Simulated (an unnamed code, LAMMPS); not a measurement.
**Electronic structure of amorphous 32Ga2O3-68GeO2 (mol %) (69 atoms)**

Aim: energy, forces, charges and density of states of amorphous 32Ga2O3-68GeO2 (mol %) (69 atoms) at a fixed geometry.

Program: the unnamed code. Level of theory: Kohn-Sham DFT, PBE, PAW (set soft_2), plane waves. Results are calculated unless marked as measured.

## 1. The structure

The cell holds 69 atoms: 12 Ga, 13 Ge and 44 O. Its edges and angles: a = 10.144 Å, b = 10.144 Å, c = 10.144 Å, α = 90.0°, β = 90.0°, γ = 90.0°. 69 atoms (12 Fe, 13 Ge, 44 O) placed at random at 3.75 g/cm³, melted at 5000 K for 10 ps at fixed volume with the Morse and Coulomb pair potential with partial charges (Pedone, Malavasi, Menziani, Cormack and Segre, J. Phys. Chem. B 110, 11780 (2006)). Quenched from 5000 K to 300 K at 20 K/ps and fixed volume, held 5 ps, then minimised at fixed cell. Then Fe was replaced by Ga and the cell scaled by 1.006 (the potential has no terms for the new elements, so the cell is a start for a DFT relaxation).

Limits known from the start: The quench rate of 20 K/ps far exceeds what a furnace or splat quench reaches, so expect more defects and frozen-in strain than in a real sample. The starting topology of bonds comes from the classical model, and needn't be the one that DFT or experiment would give. Only the Γ point is sampled, in a cell whose shortest periodic width is 10 Å.

## 2. Making the structure

A classical potential makes the cell, at a small fraction of what the same run would cost in DFT.

This step: classical MD, Morse and Coulomb pair potential with partial charges (Pedone, Malavasi, Menziani, Cormack and Segre, J. Phys. Chem. B 110, 11780 (2006)) (LAMMPS 22 Jul 2025 - Update 4).

The input, in.lmp:

```
# melt-quench of Fe12Ge13O44
units metal
atom_style charge
boundary p p p
region box block 0 10.0833 0 10.0833 0 10.0833
create_box 3 box
mass 1 55.8450   # Fe
mass 2 72.6300   # Ge
mass 3 15.9990   # O
create_atoms 1 random 12 177685 NULL overlap 1.5 maxtry 2000
create_atoms 2 random 13 177692 NULL overlap 1.5 maxtry 2000
create_atoms 3 random 44 177699 NULL overlap 1.5 maxtry 2000
pair_style hybrid/overlay pedone 5.5 coul/long 8.0
pair_coeff * * coul/long
pair_coeff 1 3 pedone 0.418981 1.620376 2.382183 2   # Fe-O
pair_coeff 2 3 pedone 0.158118 2.294230 2.261313 5   # Ge-O
pair_coeff 3 3 pedone 0.042395 1.379316 3.618701 22   # O-O
set type 1 charge 1.8
set type 2 charge 2.4
set type 3 charge -1.2
kspace_style pppm 1.0e-4
neigh_modify delay 0 every 1 check yes
thermo_style custom step time temp pe press density
thermo_modify norm yes
timestep 0.002
thermo 100
min_style cg
minimize 1e-4 1e-4 200 2000
reset_timestep 0
velocity all create 5000 177686 mom yes dist gaussian
fix lim all nve/limit 0.05
fix lan all langevin 5000 5000 0.2 177687 zero yes
thermo 500
run 1000 post no
# [... 10 lines left out ...]
thermo 1250
fix md all nvt temp 300 300 0.2
run 2500 post no
unfix md
thermo 100
min_style cg
minimize 0 1e-3 2000 20000
write_dump all custom glass.dump id type xs ys zs modify sort id
```

Command:

```console
$ lmp -in in.lmp -log none -nocite
```

Numbers of over 12 decimals in the logs are rounded to 6 here.

Log:

```text
LAMMPS (22 Jul 2025 - Update 4)
Created orthogonal box = (0 0 0) to (10.0833 10.0833 10.0833)
Created 12 atoms
Created 13 atoms
Created 44 atoms
PPPM initialization ...
  G vector (1/distance) = 0.38947472
  grid = 12 12 12
  estimated relative force accuracy = 4.0435826e-05
   Step          Time           Temp          PotEng         Press         Density
         0   0              0             -2.9053546      560531.53      3.7549833
        91   0.182          0             -14.839558     -50657.991      3.7549833
Minimization stats:
  Stopping criterion = energy tolerance
  Energy initial, next-to-last, final =
     -2.90535456548006    -14.83889888104  -14.8395576316647
  Force two-norm initial, final = 249.83381 1.9400815
  Iterations, force evaluations = 91 133
   Step          Time           Temp          PotEng         Press         Density
[... 12 lines left out ...]
[... 1 line left out ...]
   Step          Time           Temp          PotEng         Press         Density
[... 12 lines left out ...]
   Step          Time           Temp          PotEng         Press         Density
[... 2 lines left out ...]
    125000   250            263.71647     -14.957458     -25520.121      3.7549833
    126000   252            266.68676     -14.959007     -33739.403      3.7549833
   Step          Time           Temp          PotEng         Press         Density
    126000   252            266.68676     -14.959007     -33739.403      3.7549833
    126012   252.024        266.68676     -14.997224     -33832.021      3.7549833
Minimization stats:
  Stopping criterion = linesearch alpha is zero
  Energy initial, next-to-last, final =
     -14.9590074026073  -14.9972236172035  -14.9972236172035
  Force two-norm initial, final = 10.885933 0.92478219
  Iterations, force evaluations = 12 59
```

## 3. Plane-wave single point

The electrons are solved once, with the atoms held.

The input, input.yaml:

```yaml
crystal:
  lattice:
    - [10.1438, 0.0, 0.0]
    - [0.0, 10.1438, 0.0]
    - [0.0, 0.0, 10.1438]
  atoms:
    - { symbol: Ga, position: [0.37291, 0.11425, 0.3685] }
    - { symbol: Ga, position: [0.43854, 0.61713, 0.29339] }
    - { symbol: Ga, position: [0.62874, 0.93403, 0.39986] }
    - { symbol: Ga, position: [0.47229, 0.7781, 0.60348] }
    - { symbol: Ga, position: [0.81809, 0.94664, 0.64374] }
    - { symbol: Ga, position: [0.67682, 0.66429, 0.46636] }
    - { symbol: Ga, position: [0.6632, 0.40652, 0.97536] }
    - { symbol: Ga, position: [0.69045, 0.57491, 0.74604] }
    - { symbol: Ga, position: [0.80863, 0.24208, 0.79496] }
    - { symbol: Ga, position: [0.12632, 0.05831, 0.20143] }
    - { symbol: Ga, position: [0.59124, 0.36166, 0.25966] }
    - { symbol: Ga, position: [0.63482, 0.11442, 0.09281] }
    - { symbol: Ge, position: [0.90665, 0.74476, 0.26706] }
    - { symbol: Ge, position: [0.56398, 0.1509, 0.64106] }
    - { symbol: Ge, position: [0.36932, 0.99697, 0.83497] }
    - { symbol: Ge, position: [0.03757, 0.03133, 0.86398] }
    - { symbol: Ge, position: [0.79907, 0.82799, 0.96676] }
    - { symbol: Ge, position: [0.84655, 0.17984, 0.37041] }
    - { symbol: Ge, position: [0.48129, 0.42223, 0.52338] }
    - { symbol: Ge, position: [0.36284, 0.44967, 0.81501] }
    - { symbol: Ge, position: [0.42128, 0.90264, 0.14638] }
    - { symbol: Ge, position: [0.92304, 0.48859, 0.48428] }
    - { symbol: Ge, position: [0.1226, 0.89922, 0.48064] }
    - { symbol: Ge, position: [0.34053, 0.32451, 0.11081] }
    - { symbol: Ge, position: [0.22304, 0.5985, 0.58082] }
    - { symbol: O, position: [0.3441, 0.54381, 0.46818] }
    - { symbol: O, position: [0.58717, 0.50609, 0.39334] }
    - { symbol: O, position: [0.22398, 0.03218, 0.45338] }
    - { symbol: O, position: [0.38444, 0.46411, 0.19741] }
    - { symbol: O, position: [0.0339, 0.83477, 0.34201] }
    - { symbol: O, position: [0.91477, 0.58976, 0.34282] }
    - { symbol: O, position: [0.80403, 0.5731, 0.57489] }
    - { symbol: O, position: [0.77526, 0.05018, 0.45608] }
    - { symbol: O, position: [0.98547, 0.12121, 0.3012] }
    - { symbol: O, position: [0.5012, 0.7694, 0.41701] }
    - { symbol: O, position: [0.45636, 0.28817, 0.39799] }
    - { symbol: O, position: [0.78073, 0.42489, 0.81689] }
    - { symbol: O, position: [0.37638, 0.37675, 0.65802] }
    - { symbol: O, position: [0.71721, 0.21004, 0.25984] }
    - { symbol: O, position: [0.88974, 0.76497, 0.10024] }
    - { symbol: O, position: [0.27579, 0.58285, 0.74379] }
    - { symbol: O, position: [0.07606, 0.52378, 0.54901] }
    - { symbol: O, position: [0.50172, 0.26022, 0.10545] }
    - { symbol: O, position: [0.9934, 0.9175, 0.5887] }
    - { symbol: O, position: [0.87858, 0.32765, 0.45271] }
    - { symbol: O, position: [0.45566, 0.12846, 0.76953] }
    - { symbol: O, position: [0.51852, 0.00604, 0.24942] }
    - { symbol: O, position: [0.72662, 0.71314, 0.86557] }
    - { symbol: O, position: [0.45412, 0.74113, 0.1568] }
    - { symbol: O, position: [0.71262, 0.09678, 0.70715] }
    - { symbol: O, position: [0.27053, 0.9349, 0.21398] }
    - { symbol: O, position: [0.20016, 0.00133, 0.82011] }
    - { symbol: O, position: [0.54314, 0.59478, 0.62326] }
    - { symbol: O, position: [0.70119, 0.94531, 0.04266] }
    - { symbol: O, position: [0.71862, 0.22308, 0.96153] }
    - { symbol: O, position: [0.52375, 0.47392, 0.86847] }
    - { symbol: O, position: [0.67749, 0.47289, 0.13961] }
    - { symbol: O, position: [0.75441, 0.79088, 0.33769] }
    - { symbol: O, position: [0.50822, 0.04809, 0.51509] }
    - { symbol: O, position: [0.05331, 0.05256, 0.03101] }
    - { symbol: O, position: [0.26438, 0.20426, 0.20424] }
    - { symbol: O, position: [0.22366, 0.7664, 0.538] }
    - { symbol: O, position: [0.42722, 0.86672, 0.74685] }
    - { symbol: O, position: [0.29875, 0.36662, 0.95126] }
    - { symbol: O, position: [0.4173, 0.98448, 0.9981] }
    - { symbol: O, position: [0.90232, 0.91645, 0.85299] }
    - { symbol: O, position: [0.67674, 0.82724, 0.58945] }
    - { symbol: O, position: [0.60836, 0.31172, 0.59939] }
    - { symbol: O, position: [0.97171, 0.164, 0.78336] }
kpoints:
  mp_grid: { grid: [1, 1, 1] }
hamiltonian:
  xc: pbe
scf:
  occupations: { method: fixed }
output:
  forces: true
  stress: true
  populations: true
  dos:
    method: { smearing: { sigma: 0.1 } }
    de: 0.1
    projected: { site_lists: { Ga: [Ga], Ge: [Ge], O: [O] } }
  eigenvalues: true
  write_density: true
  write_potential: true
  volumetric_format: npy
```

Command:

```console
$ dft run input.yaml --threads 8 --pin off --max-ram 15872MiB --backend cpu --events-out ev --progress --plain --runs-dir out
```

Log:

```text
Engine: dft, aarch64-unknown-linux-gnu
Pseudopotentials: kind: paw
Pseudopotential: Ga, paw, valence charge 13, recommended cutoff 420 eV (normal), Ga.paw
Pseudopotential: Ge, paw, valence charge 14, recommended cutoff 420 eV (normal), Ge.paw
Pseudopotential: O, paw, valence charge 6, recommended cutoff 420 eV (normal), O.paw
[... 5 lines on functional and potentials left out ...]
Crystal: 69 atoms, lattice volume = 1043.763 Å³
Basis set: ecut = 420 eV, 20341 PW (Γ), exchange–correlation on 144×144×144 points (8 copies of the dense FFT grid, shifted against one another)
Bands: 370, of which v1, the nominal top of the filled ones, is band 301 counted from 1 (300 counted from 0)
Symmetry: 1 space group operations
Space group: P1 (ITA 1), of the structure as read, at distance tolerance 1.0e-4 Å
k-points: 1
[... 7 lines on functional and potentials left out ...]
Initial density: superposition of atomic densities (neutral atoms: chi_scale 0, normalization atom), corrected by the library's trained network
Initial wavefunctions: pseudopotential atomic-orbital guess
Functional: x = pbe(κ = 0.804, μ = 0.219515), c = pbe(β = 0.066725)
SCF iter   1: F=—  HF=-126190.889845 eV  |F-HF|=—  |Δ(HF+E_count)|=         —  Δρ=2.98e-3  dr2=8.61e-2  ethr=1.77e-3  ⟨swp⟩=5.0  Hψ=1248  notcnv=0  defer=67
preconditioner: auto → Resta (q_TF=auto, 2.489 Å⁻¹)  ε∞=3.2  [insulator: Δε(μ)=1.319 eV  Ē_g=19.036 eV  n_scr=256 (ndim 8)  ℏωp=28.2 eV  f_vac=0.258  ε∞_Penn≈3.2  vacuum switching on, ρ_ref=2.6e-2 e/Å³]
SCF iter   2: F=—  HF=-126190.885879 eV  |F-HF|=—  |Δ(HF+E_count)|=   3.97e-3  Δρ=1.61e-3  dr2=1.66e-2  ethr=1.43e-5  ⟨swp⟩=2.0  Hψ=664  notcnv=0  defer=67
SCF iter   3: F=—  HF=-126190.886733 eV  |F-HF|=—  |Δ(HF+E_count)|=   8.54e-4  Δρ=6.92e-4  dr2=4.33e-3  ethr=2.76e-6  ⟨swp⟩=2.0  Hψ=530  notcnv=0  defer=67
SCF iter   4: F=—  HF=-126190.887003 eV  |F-HF|=—  |Δ(HF+E_count)|=   2.70e-4  Δρ=2.00e-4  dr2=3.39e-4  ethr=7.20e-7  ⟨swp⟩=2.0  Hψ=505  notcnv=0  defer=67
SCF iter   5: F=—  HF=-126190.887071 eV  |F-HF|=—  |Δ(HF+E_count)|=   6.84e-5  Δρ=9.86e-5  dr2=8.72e-5  ethr=5.62e-8  ⟨swp⟩=2.0  Hψ=533  notcnv=0  defer=64
SCF iter   6: F=—  HF=-126190.888202 eV  |F-HF|=—  |Δ(HF+E_count)|=   1.13e-3  Δρ=2.75e-5  dr2=6.85e-6  ethr=1.45e-8  ⟨swp⟩=2.0  Hψ=564  notcnv=0  defer=63
SCF iter   7: F=—  HF=-126190.888205 eV  |F-HF|=—  |Δ(HF+E_count)|=   2.33e-6  Δρ=1.22e-5  dr2=1.25e-6  ethr=1.14e-9  ⟨swp⟩=2.0  Hψ=600  notcnv=0  defer=63
SCF iter   8: F=—  HF=-126190.888205 eV  |F-HF|=—  |Δ(HF+E_count)|=   3.89e-7  Δρ=3.95e-6  dr2=1.38e-7  ethr=2.08e-10  ⟨swp⟩=2.0  Hψ=539  notcnv=0  defer=63
SCF iter   9: F=-126190.888205 eV  HF=-126190.888205 eV  |F-HF|=2.94e-9  |Δ(HF+E_count)|=   6.65e-8  Δρ=1.66e-6  dr2=2.48e-8  ethr=1.66e-11  ⟨swp⟩=16.0  Hψ=2857  notcnv=0
SCF 1 converged in 9 iterations: F = -126190.888205 eV  dr2 = 2.48e-8
  greatest PAW one-centre occupation: 0.999 electrons in one spin orbital (limit 2), on the Ge atom at site 18 (counted from 0), in its partial waves of l = 2
WARN: The output density's exchange-correlation potential varies sharply where the density is thin. Do not read a vacuum level from v_tot or v_xc, or from such a field of the output density. On a cell that repeats whose density bears no net charge and no dipole along the vacuum's axis use v_es (v_loc + v_h of the components); [...]
SCF converged after 9 iterations
Free energy (F): -126190.888205 eV
Harris-Foulkes:  -126190.888205 eV  (|F-HF|=2.94e-9)
Internal energy: -126190.888205 eV  (E = F + TS)
E sigma→0 (E₀):  -126190.888205 eV
Fermi energy:    3.953859 eV
--- Per-component energies (eV) ---
  E_band       = -4903.498848
  E_kinetic    = 10530.152522
  E_local      = -103200.460445  (includes V_loc(G=0)·N_el)
  E_nonlocal   = 12856.803524
  E_hartree    = 45722.378443
  E_xc         = -4991.822765
  E_vxc        = -5600.765216  (∫ρ·V_xc dr)
  E_paw        = -57299.290634  (= ΣΔE_a)
  E_vpaw       = -10934.096283  (= ΣTr[D̂ρ^β])
  E_aug_tail   = 0.111780  (compensation charges beyond the density's cutoff)
  E_ewald      = -29808.760629
  E_smearing   = -0.000000  (= −TS)
  E_closure    = -0.000000  (closes the sum)
  Σ components = -126190.888205   (vs F -126190.888205, Δ=0.00e0)
--- Forces (eV/Å), atoms counted from 1 ---
  atom   1  Ga     0.11502642     0.29108995     0.33041505
  atom   2  Ga    -0.60729743    -0.06847275    -0.30488224
  atom   3  Ga     0.51699133     0.28955852     0.48081537
  atom   4  Ga     0.45828735     0.35153560     0.35538392
  atom   5  Ga     0.33426212     0.08319232    -0.89400452
  atom   6  Ga     0.65579372     0.57145537     0.07990741
  atom   7  Ga    -0.10176503    -0.69905026     0.41993305
  atom   8  Ga    -0.00630418    -0.32239282     0.42810802
  atom   9  Ga    -0.18408478    -0.75282118     1.15237416
  atom  10  Ga    -0.14983271     0.27224079    -1.40827762
  atom  11  Ga     0.11047596    -0.42863099    -0.99567288
  atom  12  Ga     0.97649440     0.19963890    -0.49658696
  atom  13  Ge     0.13775160     0.37857907     1.19107321
  atom  14  Ge    -0.66371013     0.53186292    -0.81040262
[...]
atom  68  O      0.99852793     0.63027789     0.02236743
  atom  69  O     -0.50250687     1.52617241    -1.10765389
  max |Σ_I F_I| component: 1.06e-4 eV/Å
--- Stress (GPa, compression-positive) ---
        0.611869      -0.468557      -0.746008
       -0.468557      -1.404415       0.119120
       -0.746008       0.119120       0.093333
  P = ⅓ Tr σ = -0.2331 GPa (-2.331 kbar)
--- Band table (eV) ---
  k-point 0: bands = ["-20.9647", "-20.9281", "-20.8682", "-20.7758", [... 354 levels ...], "12.8893", "12.9715", "13.0082", "13.1296", "13.1483", "13.2558", "13.3197", "13.3761", "13.3973", "13.4483", "13.5183", "13.5423"]
--- Löwdin populations: 69 sites ---
  site symbol       q [e]
     0     Ga     11.9372
     1     Ga     11.9081
     2     Ga     11.9743
[...]
68      O      6.7226
  spilling = 0.004348 (of n_electrons = 602.000000)
```

Wall time 9.9 s (8 threads of Arm Neoverse V2, shared host); peak memory 1.5 GiB; 71 s of CPU time.

The column dr2 measures how far the density is from self-consistency, as an energy; F and HF (Harris–Foulkes) agree once it is small.

The program notes that the exchange-correlation potential is rough where the density is thin.

Numbers from this run:

```yaml
free_energy: -126190.8882 eV
free_energy_per_atom: -1828.8535 eV/atom
scf_cycles: 9
pressure: -0.2331 GPa
r_m_s_force_component: 0.8866 eV/Å
longest_force: 2.626 eV/Å
fermi_energy: 3.954 eV
spacing_of_highest_filled_and_lowest_empty_level: 1.218 eV
spilling_of_the_projection: 0.004348
```

Neighbours are counted within 2.27 Å (O-Ge), 2.48 Å (O-Ga).

Length of the force by element and coordination:

| element | coordination | atoms | mean length of the force (eV/Å) | spread | least | most |
| --- | --- | --- | --- | --- | --- | --- |
| Ga | all | 12 | 0.900 | 0.299 | 0.455 | 1.44 |
| Ga | 4 | 4 | 1.08 | 0.337 | 0.678 | 1.44 |
| Ga | 5 | 5 | 0.749 | 0.250 | 0.455 | 1.11 |
| Ga | 6 | 3 | 0.909 | 0.136 | 0.763 | 1.09 |
| Ge | all | 13 | 1.11 | 0.397 | 0.224 | 1.90 |
| Ge | 4 | 12 | 1.09 | 0.407 | 0.224 | 1.90 |
| Ge | 6 | 1 | 1.33 | 0 | 1.33 | 1.33 |
| O | all | 44 | 1.63 | 0.611 | 0.163 | 2.63 |
| O | 2 | 24 | 1.65 | 0.551 | 0.163 | 2.63 |
| O | 3 | 15 | 1.77 | 0.635 | 0.333 | 2.45 |
| O | 4 | 5 | 1.15 | 0.576 | 0.564 | 2.09 |

Löwdin charges by element and coordination (they lack the spilled electrons, 0.038 e an atom on average):

| element | coordination | atoms | mean charge (e) | spread | least | most |
| --- | --- | --- | --- | --- | --- | --- |
| Ga | all | 12 | 1.06 | 0.0268 | 1.01 | 1.10 |
| Ga | 4 | 4 | 1.07 | 0.0218 | 1.04 | 1.10 |
| Ga | 5 | 5 | 1.07 | 0.0152 | 1.05 | 1.09 |
| Ga | 6 | 3 | 1.02 | 0.007 | 1.01 | 1.03 |
| Ge | all | 13 | 1.62 | 0.033 | 1.52 | 1.66 |
| Ge | 4 | 12 | 1.63 | 0.0168 | 1.60 | 1.66 |
| Ge | 6 | 1 | 1.52 | 0 | 1.52 | 1.52 |
| O | all | 44 | -0.708 | 0.0374 | -0.769 | -0.623 |
| O | 2 | 24 | -0.733 | 0.0208 | -0.769 | -0.690 |
| O | 3 | 15 | -0.689 | 0.0198 | -0.724 | -0.644 |
| O | 4 | 5 | -0.640 | 0.0141 | -0.656 | -0.623 |

Density of states as counts of states in windows of 1 eV (from the Fermi level), total and the larger projections:

| from (eV) | to (eV) | total | O p | Ge p | Ga s | Ga d |
| --- | --- | --- | --- | --- | --- | --- |
| -14 | -13 | 66.9 | 1.0 | 0.2 | 0.1 | 63.6 |
| -13 | -12 | 9.2 | 0.1 | 0.0 | 0.0 | 8.5 |
| -12 | -11 | 0.0 | 0.0 | 0.0 | 0.0 | 0.0 |
| -11 | -10 | 1.5 | 0.8 | 0.0 | 0.0 | 0.0 |
| -10 | -9 | 6.4 | 3.6 | 0.2 | 0.2 | 0.1 |
| -9 | -8 | 7.6 | 4.3 | 0.3 | 0.4 | 0.1 |
| -8 | -7 | 11.7 | 7.1 | 0.6 | 1.5 | 0.1 |
| -7 | -6 | 17.3 | 11.2 | 1.5 | 2.8 | 0.1 |
| -6 | -5 | 23.7 | 17.0 | 3.2 | 1.0 | 0.1 |
| -5 | -4 | 27.4 | 20.7 | 2.6 | 0.5 | 0.2 |
| -4 | -3 | 31.8 | 26.0 | 1.7 | 0.4 | 0.2 |
| -3 | -2 | 49.5 | 44.7 | 1.2 | 0.2 | 0.2 |
| -2 | -1 | 57.7 | 54.7 | 0.6 | 0.1 | 0.3 |
| -1 | 0 | 28.9 | 27.8 | 0.2 | 0.1 | 0.1 |
| 0 | 1 | 0.7 | 0.6 | 0.0 | 0.0 | 0.0 |
| 1 | 2 | 2.0 | 0.2 | 0.0 | 0.7 | 0.0 |
| 2 | 3 | 1.5 | 0.3 | 0.1 | 0.4 | 0.0 |
| 3 | 4 | 12.8 | 3.1 | 0.9 | 3.6 | 0.0 |
| 4 | 5 | 13.3 | 3.5 | 1.3 | 3.7 | 0.0 |

With fixed occupations the program's Fermi level is the highest filled level; weight inside the gap is the broadening of levels at its edges.

Between -25 and -14 eV lie 262 more states.

The levels nearest the highest filled one (over half full), pooled over k-points and spins:

| level less the highest filled one (eV) | occupation |
| --- | --- |
| -0.505 | 2 |
| -0.492 | 2 |
| -0.420 | 2 |
| -0.350 | 2 |
| -0.214 | 2 |
| 0 | 2 |
| 1.22 | 0 |
| 2.99 | 0 |
| 3.33 | 0 |
| 3.37 | 0 |
| 3.44 | 0 |
| 3.58 | 0 |

Electrostatic potential energy in the ab plane at fractional z = 0.466, with atoms of Ga and Ge and O within 0.2 Å of it. With pseudopotentials it is smooth inside the atoms' cores, unlike the true potential.

Ten even steps from '0' (-33 eV) to '9' (11 eV), each cell a mean:
```
8742344799999987544688899999
8410027999999987533589999999
8400026899999988655689999999
8621147999999888877899999999
9876678999998536888899999999
9998887899998315876678999999
9999998999998767753346899999
9999998999999988633334899999
9999888888999998633335899999
8999887862379998864457888778
7899988720038888887788874224
5889999840057777678999861001
5899999997774335789999861000
7899999999862114789999974213
8999999999874225899999973367
9999999999987667899999920049
9999999999986689999999930059
9999999999997799999999875689
9999999999999999999998777789
9999999988888999999998766789
9999999987678999999998777889
9999975687778767999962158899
9999810168888414899830038999
9887600179999646777851169999
```
Columns run along a (10.1 Å; values clipped at the 3rd and 97th percentile), rows up along b (10.1 Å). Atoms in or near the plane, at fractional coordinates: Ga at (0.68, 0.66), Ge at (0.92, 0.49), Ge at (0.12, 0.90), O at (0.34, 0.54), O at (0.22, 0.03), O at (0.78, 0.05), O at (0.88, 0.33).

(Part 1 of 2 ends here.)

[Logs are printed without paths, hosts, clocks, repeated set-up lines and the standing remarks that a program may print on its own settings, such as how far it seeks lower states.]

[Hosts, paths, dates, database ids (printed as entryN), source tags and the programs' standing remarks are cut or masked in the printed files.]
